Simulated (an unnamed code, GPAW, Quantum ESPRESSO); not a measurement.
# Angle-resolved view of the (110) face of bcc Rb (4-atom slab), part 5 of 7

Aim: the bands that angle-resolved photoemission would see on the (110) face of bcc Rb (4-atom slab), and the vacuum level.

unnamed code, Quantum ESPRESSO 7.5 and GPAW 26.7.0; DFT, PBE, plane-wave PAW, default files, scalar-relativistic (the session's first sound run).

So far, work function, upper face (eV): step 3 (relaxing the atoms, PBE) 2.26; step 4 (bands by layer, PBE) 2.26; step 5 (with LDA) 2.41; step 7 (Quantum ESPRESSO: planar potential) 2.26.

### 8. Projected DOS and spectra

Level of this step: DFT, PBE, plane waves, ultrasoft GBRV pseudopotentials, scalar-relativistic (Quantum ESPRESSO).

projwfc.x splits the states by atom and shell, which the spectra need, since each shell has its own cross section.

projwfc.in

```
&projwfc
  prefix = 'pes'
  outdir = './tmp'
  filpdos = 'pes'
  ngauss = 0
  degauss = 0.01102
  DeltaE = 0.05
  Emin = -29.71
  Emax = 12.29
/
```

Command:

```
$ OMP_NUM_THREADS=1 mpirun -n 4 projwfc.x -in projwfc.in > projwfc.out
```

What it wrote:

```text
[banner, memory and clock lines left out]
Program PROJWFC v.7.5 starts

          URL

     ./tmp/pes.save/

     IMPORTANT: XC functional enforced from input :
     Exchange-correlation= PBE
                           (   1   4   3   4   0   0   0)
     Any further DFT definition will be discarded
     Please, verify this is what you really want

     negative rho (up, down):  2.866E-01 0.000E+00

     Gaussian broadening (read from input): ngauss,degauss=   0    0.011020

     Calling projwave ....
     one sub-group per band group will be used

     linear algebra parallelized on   4 procs

  Problem Sizes
  natomwfc =           40
  nx       =           20
  nbnd     =           36
  nkstot   =          100
  npwx     =         4520
  nkb      =           72

     Atomic states used for projection
     (read from pseudopotential files):

     state #   1: atom   1 (Rb ), wfc  1 (l=0 m= 1)
     state #   2: atom   1 (Rb ), wfc  2 (l=1 m= 1)
     state #   3: atom   1 (Rb ), wfc  2 (l=1 m= 2)
     state #   4: atom   1 (Rb ), wfc  2 (l=1 m= 3)
     state #   5: atom   1 (Rb ), wfc  3 (l=0 m= 1)
     state #   6: atom   1 (Rb ), wfc  4 (l=2 m= 1)
     state #   7: atom   1 (Rb ), wfc  4 (l=2 m= 2)
     state #   8: atom   1 (Rb ), wfc  4 (l=2 m= 3)
     state #   9: atom   1 (Rb ), wfc  4 (l=2 m= 4)
     state #  10: atom   1 (Rb ), wfc  4 (l=2 m= 5)
     state #  11: atom   2 (Rb ), wfc  1 (l=0 m= 1)
     state #  12: atom   2 (Rb ), wfc  2 (l=1 m= 1)
     state #  13: atom   2 (Rb ), wfc  2 (l=1 m= 2)
     state #  14: atom   2 (Rb ), wfc  2 (l=1 m= 3)
     state #  15: atom   2 (Rb ), wfc  3 (l=0 m= 1)
     state #  16: atom   2 (Rb ), wfc  4 (l=2 m= 1)
[...]
state #  33: atom   4 (Rb ), wfc  2 (l=1 m= 2)
     state #  34: atom   4 (Rb ), wfc  2 (l=1 m= 3)
     state #  35: atom   4 (Rb ), wfc  3 (l=0 m= 1)
     state #  36: atom   4 (Rb ), wfc  4 (l=2 m= 1)
     state #  37: atom   4 (Rb ), wfc  4 (l=2 m= 2)
     state #  38: atom   4 (Rb ), wfc  4 (l=2 m= 3)
     state #  39: atom   4 (Rb ), wfc  4 (l=2 m= 4)
     state #  40: atom   4 (Rb ), wfc  4 (l=2 m= 5)

 k =   0.0000000000  0.0000000000  0.0000000000
==== e(   1) =   -28.76955 eV ====
     psi = 0.491*[#   1]+0.491*[#  31]+0.005*[#   6]+0.005*[#  36]+0.001*[#   5]
          +0.001*[#  15]+0.001*[#  25]+0.001*[#  35]
    |psi|^2 = 1.000
==== e(   2) =   -28.76955 eV ====
     psi = 0.491*[#   1]+0.491*[#  31]+0.005*[#   6]+0.005*[#  36]+0.001*[#   5]
          +0.001*[#  35]+0.001*[#  16]+0.001*[#  26]
    |psi|^2 = 1.000
==== e(   3) =   -28.58362 eV ====
     psi = 0.493*[#  11]+0.493*[#  21]+0.004*[#  15]+0.004*[#  25]+0.001*[#  16]
          +0.001*[#  26]+0.001*[#   6]+0.001*[#  36]
    |psi|^2 = 1.000
==== e(   4) =   -28.58117 eV ====
     psi = 0.485*[#  11]+0.485*[#  21]+0.011*[#  16]+0.011*[#  26]+0.001*[#  20]
          +0.001*[#  30]+0.001*[#   5]+0.001*[#  35]
    |psi|^2 = 1.000
==== e(   5) =   -12.87973 eV ====
     psi = 0.488*[#   2]+0.488*[#  32]+0.011*[#  12]+0.011*[#  22]
    |psi|^2 = 1.000
==== e(   6) =   -12.87894 eV ====
     psi = 0.489*[#   2]+0.489*[#  32]+0.006*[#  12]+0.006*[#  22]+0.003*[#  15]
          +0.003*[#  25]
    |psi|^2 = 1.000
==== e(   7) =   -12.81320 eV ====
     psi = 0.332*[#   4]+0.332*[#  34]+0.166*[#   3]+0.166*[#  33]+0.001*[#  14]
          +0.001*[#  24]
    |psi|^2 = 1.000
==== e(   8) =   -12.81316 eV ====
     psi = 0.332*[#   4]+0.332*[#  34]+0.166*[#   3]+0.166*[#  33]
    |psi|^2 = 1.000
==== e(   9) =   -12.80224 eV ====
     psi = 0.333*[#   3]+0.333*[#  33]+0.167*[#   4]+0.167*[#  34]
    |psi|^2 = 1.000
==== e(  10) =   -12.80223 eV ====
     psi = 0.333*[#   3]+0.333*[#  33]+0.167*[#   4]+0.167*[#  34]
    |psi|^2 = 1.000
==== e(  11) =   -12.69709 eV ====
     psi = 0.484*[#  12]+0.484*[#  22]+0.010*[#   2]+0.010*[#  32]+0.002*[#   5]
          +0.002*[#  15]+0.002*[#  25]+0.002*[#  35]
    |psi|^2 = 1.000
==== e(  12) =   -12.65129 eV ====
     psi = 0.331*[#  14]+0.331*[#  24]+0.166*[#  13]+0.166*[#  23]
    |psi|^2 = 1.000
==== e(  13) =   -12.64436 eV ====
     psi = 0.489*[#  12]+0.489*[#  22]+0.007*[#   2]+0.007*[#  32]+0.001*[#  15]
          +0.001*[#  25]+0.001*[#   5]+0.001*[#  35]
    |psi|^2 = 1.000
==== e(  14) =   -12.63355 eV ====
     psi = 0.331*[#  14]+0.331*[#  24]+0.166*[#  13]+0.166*[#  23]
    |psi|^2 = 1.000
==== e(  15) =   -12.62453 eV ====
     psi = 0.333*[#  13]+0.333*[#  23]+0.167*[#  14]+0.167*[#  24]
    |psi|^2 = 1.000
==== e(  16) =   -12.62450 eV ====
     psi = 0.333*[#  13]+0.333*[#  23]+0.167*[#  14]+0.167*[#  24]
    |psi|^2 = 1.000
[...]
psi = 0.353*[#  15]+0.353*[#  25]+0.139*[#   5]+0.139*[#  35]+0.004*[#  11]
          +0.004*[#  21]+0.002*[#   1]+0.002*[#  31]
[...]
psi = 0.344*[#   5]+0.344*[#  35]+0.139*[#  15]+0.139*[#  25]+0.007*[#   6]
          +0.007*[#  36]+0.003*[#   1]+0.003*[#  31]+0.002*[#  12]+0.002*[#  22]
          +0.002*[#  16]+0.002*[#  26]
[...]
psi = 0.324*[#   5]+0.324*[#  35]+0.127*[#  15]+0.127*[#  25]+0.025*[#   6]
          +0.025*[#  36]+0.012*[#  16]+0.012*[#  26]+0.003*[#  12]+0.003*[#  22]
          +0.001*[#   1]+0.001*[#  31]
[...]
psi = 0.251*[#  15]+0.251*[#  25]+0.106*[#   5]+0.106*[#  35]+0.082*[#  16]
          +0.082*[#  26]+0.021*[#   6]+0.021*[#  36]
[...]
psi = 0.018*[#   6]+0.018*[#  36]+0.002*[#   5]+0.002*[#  35]
[...]
psi = 0.163*[#   6]+0.163*[#  36]+0.154*[#  16]+0.154*[#  26]+0.019*[#  15]
          +0.019*[#  25]+0.014*[#   5]+0.014*[#  35]+0.007*[#  11]+0.007*[#  21]
          +0.004*[#   1]+0.004*[#  31]
[...]
psi = 0.238*[#   6]+0.238*[#  36]+0.037*[#  16]+0.037*[#  26]+0.009*[#   5]
          +0.009*[#  35]+0.003*[#  15]+0.003*[#  25]+0.003*[#   1]+0.003*[#  31]
          +0.001*[#  12]+0.001*[#  22]
[...]
psi = 0.086*[#   6]+0.086*[#  36]+0.062*[#  16]+0.062*[#  26]+0.013*[#   5]
          +0.013*[#  35]+0.004*[#  15]+0.004*[#  25]+0.001*[#   1]+0.001*[#  31]

[...]
psi = 0.192*[#  16]+0.192*[#  26]+0.137*[#   6]+0.137*[#  36]+0.018*[#  15]
          +0.018*[#  25]+0.002*[#  11]+0.002*[#  21]+0.001*[#  12]+0.001*[#  22]

[...]
+0.036*[#  30]+0.019*[#  10]+0.019*[#  40]
[...]
+0.042*[#  40]+0.013*[#  20]+0.013*[#  30]
[...]
+0.036*[#  40]+0.019*[#  20]+0.019*[#  30]
[...]
+0.011*[#  35]+0.002*[#  20]+0.002*[#  30]+0.001*[#  15]+0.001*[#  25]

[...]
+0.002*[#  16]+0.002*[#  26]
[...]
+0.001*[#   8]+0.001*[#  17]+0.001*[#  27]+0.001*[#  38]
[...]
+0.002*[#  17]+0.002*[#  27]
[...]
+0.002*[#  36]
[...]
+0.004*[#  40]
[...]
+0.002*[#   6]+0.002*[#  36]+0.001*[#  15]+0.001*[#  25]
[...]
k =   0.0000000000  0.1515228817  0.0000000000
[...]
+0.001*[#  26]
[...]
+0.001*[#  36]
[...]
+0.002*[#  28]+0.001*[#   8]
[...]
+0.002*[#  25]
[...]
+0.001*[#   5]+0.001*[#  35]
[...]
+0.001*[#  19]+0.001*[#  29]
[...]
+0.001*[#  15]+0.001*[#  25]
[...]
+0.001*[#   4]+0.001*[#  34]+0.001*[#   8]+0.001*[#  38]
[...]
+0.001*[#  29]
[...]
psi = 0.496*[#  13]+0.496*[#  23]+0.002*[#  14]+0.002*[#  24]
[...]
+0.001*[#  24]+0.001*[#  31]
[...]
+0.001*[#  31]
[...]
+0.001*[#  32]
[...]
+0.001*[#   2]+0.001*[#  32]
[...]
+0.001*[#  34]
[...]
+0.001*[#   1]+0.001*[#  31]
[...]
+0.001*[#   7]+0.001*[#  15]+0.001*[#  25]+0.001*[#  37]
[...]
+0.001*[#  25]+0.001*[#  29]+0.001*[#  12]+0.001*[#  22]
[...]
+0.001*[#  15]+0.001*[#  25]
[...]
k =   0.0000000000  0.2272843225  0.0000000000
[...]
+0.001*[#   8]+0.001*[#  38]
[...]
psi = 0.497*[#   3]+0.497*[#  33]
[...]
psi = 0.497*[#   3]+0.497*[#  33]
[...]
+0.003*[#  19]+0.003*[#  29]+0.001*[#  15]+0.001*[#  25]
[...]
+0.002*[#  26]+0.002*[#  34]+0.001*[#   8]+0.001*[#  38]
[...]
+0.002*[#  14]+0.002*[#  24]+0.002*[#   9]+0.002*[#  39]
[...]
+0.002*[#   2]+0.002*[#  32]
[...]
+0.004*[#  19]+0.004*[#  29]+0.002*[#  20]+0.002*[#  30]
[...]
+0.003*[#   5]+0.003*[#   9]+0.003*[#  35]+0.003*[#  39]
[...]
+0.002*[#  19]+0.002*[#  29]+0.002*[#   6]+0.002*[#  36]
[...]
k =   0.0000000000  0.3030457634  0.0000000000
[...]
+0.003*[#  22]+0.003*[#  35]+0.002*[#   2]+0.002*[#  32]
[...]
psi = 0.493*[#   3]+0.493*[#  33]+0.005*[#   4]+0.005*[#  34]
[...]
k =   0.0000000000  0.3788072042  0.0000000000
[...]
k =   0.0000000000  0.4545686450  0.0000000000
[...]
k =   0.0000000000 -0.5303300859  0.0000000000
[...]
k =   0.0714285714  0.1010152545  0.0000000000
[...]
psi = 0.492*[#   1]+0.492*[#  31]+0.004*[#   6]+0.004*[#  36]
[...]
psi = 0.492*[#   1]+0.492*[#  31]+0.004*[#   6]+0.004*[#  36]
[...]
k =   0.0714285714  0.1767766953  0.0000000000
[...]
|psi|^2 =
[... cut ...]
[...]
+0.001*[#  20]+0.001*[#  30]
[...]
+0.001*[#  16]+0.001*[#  17]+0.001*[#  26]+0.001*[#  27]
[...]
+0.005*[#  37]+0.001*[#  10]
[...]
+0.001*[#  10]+0.001*[#  40]
[...]
+0.002*[#   9]+0.002*[#  39]
[...]
+0.001*[#   1]+0.001*[#  15]+0.001*[#  25]+0.001*[#  31]
[...]
+0.002*[#  11]+0.002*[#  21]+0.002*[#   8]+0.002*[#  38]
[...]
+0.001*[#   7]+0.001*[#  37]
[...]
k =  -0.5000000000 -0.7071067812  0.0000000000
[...]
psi = 0.494*[#   2]+0.494*[#  32]+0.005*[#  12]+0.005*[#  22]
[...]
psi = 0.493*[#  12]+0.493*[#  22]+0.004*[#   2]+0.004*[#  32]
[...]
+0.001*[#   3]+0.001*[#  33]+0.001*[#  14]+0.001*[#  24]
[...]
+0.001*[#  13]+0.001*[#  23]
[...]
+0.013*[#  19]+0.013*[#  29]+0.003*[#  12]+0.003*[#  22]
[...]
+0.001*[#  35]
[...]
+0.006*[#  20]+0.006*[#  30]+0.002*[#   9]+0.002*[#  39]
[...]
+0.002*[#  11]+0.002*[#  21]
[...]
+0.003*[#  29]
[...]
+0.001*[#  35]
[...]
psi = 0.021*[#   7]+0.021*[#  37]+0.010*[#   8]+0.010*[#  38]
[...]
+0.005*[#  39]
[...]
k =  -0.5000000000 -0.6313453404  0.0000000000
[...]
+0.004*[#  30]+0.003*[#  15]+0.003*[#  25]
[...]
+0.001*[#  26]
[...]
+0.001*[#  39]+0.001*[#  17]+0.001*[#  27]
[...]
psi = 0.493*[#   2]+0.493*[#  32]+0.005*[#  12]+0.005*[#  22]
[...]
+0.002*[#  30]
[...]
+0.001*[#  24]+0.001*[#  10]+0.001*[#  40]
[...]
+0.001*[#  28]+0.001*[#  10]+0.001*[#  40]
[...]
+0.001*[#   8]+0.001*[#  38]
[...]
+0.001*[#  27]
[...]
+0.003*[#  22]+0.001*[#  20]+0.001*[#  30]
[...]
psi = 0.261*[#  14]+0.261*[#  24]+0.119*[#  13]+0.119*[#  23]+0.115*[#  12]
          +0.115*[#  22]+0.002*[#   2]+0.002*[#  32]
    |psi|^2 = 1.000
==== e(  16) =   -12.63849 eV ====
     psi = 0.490*[#  12]+0.490*[#  22]+0.003*[#   2]+0.003*[#  32]+0.002*[#  14]
          +0.002*[#  24]+0.001*[#  13]+0.001*[#  23]
    |psi|^2 = 1.000
==== e(  17) =     0.56058 eV ====
     psi = 0.125*[#  15]+0.125*[#  25]+0.110*[#  20]+0.110*[#  30]+0.050*[#   5]
[...]
+0.002*[#  11]+0.002*[#  21]+0.001*[#  17]+0.001*[#  27]
    |psi|^2 = 0.911
==== e(  18) =     0.86680 eV ====
     psi = 0.108*[#  10]+0.108*[#  40]+0.095*[#   5]+0.095*[#  35]+0.062*[#  17]
[...]
+0.002*[#  22]+0.001*[#   3]+0.001*[#  33]
    |psi|^2 = 0.925
==== e(  19) =     1.24363 eV ====
     psi = 0.132*[#  10]+0.132*[#  40]+0.112*[#  17]+0.112*[#  27]+0.051*[#  18]
[...]
|psi|^2 = 0.844
==== e(  20) =     1.28064 eV ====
     psi = 0.134*[#  20]+0.134*[#  30]+0.040*[#  17]+0.040*[#  27]+0.032*[#   7]
[...]
+0.010*[#  26]+0.007*[#   6]+0.007*[#  36]+0.003*[#  15]+0.003*[#  25]
          +0.002*[#  11]+0.002*[#  21]+0.001*[#  12]+0.001*[#  22]
    |psi|^2 = 0.648
==== e(  21) =     1.38081 eV ====
     psi = 0.147*[#  10]+0.147*[#  40]+0.118*[#  17]+0.118*[#  27]+0.061*[#  18]
          +0.061*[#  28]+0.043*[#   7]+0.043*[#  37]+0.022*[#   8]+0.022*[#  38]
          +0.016*[#  20]+0.016*[#  30]+0.010*[#  16]+0.010*[#  26]+0.007*[#   5]
          +0.007*[#  35]+0.006*[#   6]+0.006*[#  36]+0.002*[#  19]+0.002*[#  29]
          +0.002*[#  13]+0.002*[#  23]+0.001*[#   4]+0.001*[#  34]+0.001*[#  14]
          +0.001*[#  24]
    |psi|^2 = 0.879
==== e(  22) =     1.52726 eV ====
     psi = 0.291*[#  20]+0.291*[#  30]+0.056*[#  10]+0.056*[#  40]+0.051*[#  16]
          +0.051*[#  26]+0.028*[#  19]+0.028*[#  29]+0.027*[#   6]+0.027*[#  36]
          +0.014*[#   9]+0.014*[#  39]+0.005*[#  17]+0.005*[#  27]+0.003*[#  15]
          +0.003*[#  25]+0.002*[#  18]+0.002*[#  28]+0.002*[#   8]+0.002*[#  38]

    |psi|^2 = 0.963
==== e(  23) =     1.55763 eV ====
     psi = 0.161*[#  10]+0.161*[#  40]+0.155*[#  17]+0.155*[#  27]+0.
```

This step gave:

| Item | Value |
| --- | --- |
| share of occupied states in no projected shell | 0.0034 of the occupied states in the window |
| DOS at the Fermi level | 3.814 states/eV/cell |

(Continued in part 6 of 7.)

[Logs are printed without paths, hosts, clocks, repeated set-up lines and the standing remarks that a program may print on its own settings, such as how far it seeks lower states.]

[Hosts, paths, dates, database ids (printed as entryN), source tags and the programs' standing remarks are cut or masked in the printed files.]

[Maps of the electrostatic potential energy from the unnamed code leave out the sawtooth potential of an applied field or a dipole correction, so their vacuum need not be flat; work functions include it.]
